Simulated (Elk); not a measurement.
**Collinear magnetic orders of NaCoO2 with Elk**

Does NaCoO2 prefer parallel or opposed moments, or none?

Method: PBE with U = 3.50 eV on Co d; all-electron APW+lo, Dirac cores, scalar-relativistic bands, in Elk 11.2.3 (patched build).

Most raw output is cut from this account.

**1. The starting structure**

The structure is trigonal, space group R-3m (No. 166). The conventional cell has a = 2.881 Å, b = 2.881 Å, c = 15.440 Å, α = 90.00°, β = 90.00°, γ = 120.00°. Na has 6 O at 2.30 Å nearest. Co has 6 O at 1.93 Å nearest. Nearest to O lie 3 Co at 1.93 Å and 3 Na at 2.30 Å. Farther neighbours and most contacts between anions are not listed.

The cell comes from a database of computed structures and need not be the stable phase.

**2. Start 1: ferro +**

The parallel start comes first: it fits the smallest cell, keeps the most symmetry and shows whether parallel moments form. A Hubbard term is added for the open shell, at a value in common use.

The last three numbers of an atom's line are a seed field in its sphere. It points against the wanted moment and shrinks by the factor reducebf each loop.

Contents of elk.in:

```
tasks
  0

xctype
  20

rgkmax
  7.0

nempty
  8

swidth
  0.001837

reducebf
  0.6

epsengy
  1e-05

maxscl
  100

lmaxi
  3

lmaxo
  10

lmaxapw
  10

spinpol
  .true.

sppath
  './'

avec
  2.72249929233 1.57183569920 9.72576867628
  -2.72249929233 1.57183569920 9.72576867628
  0.00000000000 -3.14367139859 9.72576867628

atoms
  3
  'Na.in'
  1
  0.0000000000 0.0000000000 0.0000000000   0.000000 0.000000 0.000000
  'Co.in'
  1
  0.5000000000 0.5000000000 0.5000000000   0.000000 0.000000 -0.300000
  'O.in'
  2
  0.2305929400 0.2305929400 0.2305929400   0.000000 0.000000 0.000000
  0.7694070600 0.7694070600 0.7694070600   0.000000 0.000000 0.000000

ngridk
  10 10 10

dft+u
  1 1
  2 2 0.128623 0.000000
```

Started as:

```sh
$ OMP_NUM_THREADS=16 elk
```

Elapsed: 6.9 min, on 16 threads of Arm Neoverse V2, shared host; peak memory 1.5 GiB; 75 min of CPU time.

Spin moment in the muffin-tin sphere by atom:

```csv
atom,spin moment in the muffin-tin sphere (μB)
Na1,0.01
Co2,2.01
O3,-0.03
O4,-0.03
```

Numbers from this step:

```yaml
density_of_states_at_the_fermi_level: 2.219 states/eV/cell
moment_between_the_spheres: 0.04375 μB
magnetization: 2.000 μB
final_state: ferromagnetic
```

After 27 cycles the largest moment stands at 2.01 μB.

**3. Start 2: antiferro q=(0,0,1/2) +-**

An opposed order shows whether the pairs that it reverses prefer unlike signs.

This order needs a doubled cell of 8 atoms. Its mesh is chosen so that both cells sample the same points.

Contents of elk.in:

```
tasks
  0

xctype
  20

rgkmax
  7.0

nempty
  8

swidth
  0.001837

reducebf
  0.6

epsengy
  1e-05

maxscl
  100

lmaxi
  3

lmaxo
  10

lmaxapw
  10

spinpol
  .true.

sppath
  './'

avec
  2.72249929233 1.57183569920 9.72576867628
  -2.72249929233 1.57183569920 9.72576867628
  0.00000000000 -6.28734279717 19.45153735255

atoms
  3
  'Na.in'
  2
  0.0000000000 0.0000000000 0.0000000000   0.000000 0.000000 0.000000
  0.0000000000 0.0000000000 0.5000000000   0.000000 0.000000 0.000000
  'Co.in'
  2
  0.5000000000 0.5000000000 0.2500000000   0.000000 0.000000 -0.300000
  0.5000000000 0.5000000000 0.7500000000   0.000000 0.000000 0.300000
  'O.in'
  4
  0.2305929400 0.2305929400 0.1152964700   0.000000 0.000000 0.000000
  0.2305929400 0.2305929400 0.6152964700   0.000000 0.000000 0.000000
  0.7694070600 0.7694070600 0.3847035300   0.000000 0.000000 0.000000
  0.7694070600 0.7694070600 0.8847035300   0.000000 0.000000 0.000000

ngridk
  10 10 5

dft+u
  1 1
  2 2 0.128623 0.000000
```

Started as:

```sh
$ OMP_NUM_THREADS=16 elk
```

It took 85 min on 16 threads; peak memory 2.5 GiB.

The run was cut off at its time limit.

It was cut off while still iterating. More time helps where the residual falls; where it has stalled, the mixing must change.

After 66 loops the RMS change of the potential stands at 6e-05 Ha, and it does not fall steadily.

**4. Start 3: no spin polarisation**

A run without seeds gives the energy of the state without moments.

Contents of elk.in:

```
tasks
  0

xctype
  20

rgkmax
  7.0

nempty
  8

swidth
  0.001837

epsengy
  1e-05

maxscl
  100

lmaxi
  3

lmaxo
  10

lmaxapw
  10

sppath
  './'

avec
  2.72249929233 1.57183569920 9.72576867628
  -2.72249929233 1.57183569920 9.72576867628
  0.00000000000 -3.14367139859 9.72576867628

atoms
  3
  'Na.in'
  1
  0.0000000000 0.0000000000 0.0000000000   0.000000 0.000000 0.000000
  'Co.in'
  1
  0.5000000000 0.5000000000 0.5000000000   0.000000 0.000000 0.000000
  'O.in'
  2
  0.2305929400 0.2305929400 0.2305929400   0.000000 0.000000 0.000000
  0.7694070600 0.7694070600 0.7694070600   0.000000 0.000000 0.000000

ngridk
  10 10 10

dft+u
  1 1
  2 2 0.128623 0.000000
```

Started as:

```sh
$ OMP_NUM_THREADS=16 elk
```

The job ended after 82 s (16 threads; peak memory 1.1 GiB; 17 min of CPU time).

Read from the output:

```yaml
density_of_states_at_the_fermi_level: 2.02e-9 states/eV/cell
final_state: non-magnetic (no spin polarisation)
```

It lies 777 meV a seeded atom under the first start.

**5. The states side by side**

These are free energies at a smearing of 0.05 eV, so its entropy term is in the differences. They are divided by the number of seeded atoms, so that cells of unlike size compare. Wavevectors q in the names are fractions of the reciprocal vectors of the first run's cell.

Orders:

```csv
start,final state,typed order kept,energy over the lowest (meV a seeded atom),largest sphere moment (μB),net moment (μB a primitive cell),DOS at the Fermi level (states/eV a primitive cell),mesh matched,CPU time (s)
ferro +,ferromagnetic,yes,776.5,2.009,2,2.219,yes,4529
no spin polarisation,non-magnetic,-,0,0,0,0,yes,1002
```

**6. Outcome**

```json
{"lower run": "without moments", "largest site moment": "0 μB", "next state": "ferromagnetic, 777 meV a seeded atom higher"}
```

**Reading.** No opposed order could be compared. The parallel start holds moments up to 2.01 μB. The next state costs 777 meV a seeded atom. 1 start gave no converged result and is missing from the ranking; a lower order may hide there. No antiferromagnetic order was obtained, so the session says nothing on how the moments order.

[Logs and program files are shortened in this print: banners, set-up blocks, solver, clock and traceback lines can be left out without a mark of their own.]

[Logs are printed without paths, hosts, clocks, repeated set-up lines and the standing remarks that a program may print on its own settings, such as how far it seeks lower states.]

[Hosts, paths, dates, database ids (printed as entryN), source tags and the programs' standing remarks are cut or masked in the printed files.]

[Where a cell is said to come from a database of computed structures, the database is the Materials Project.]
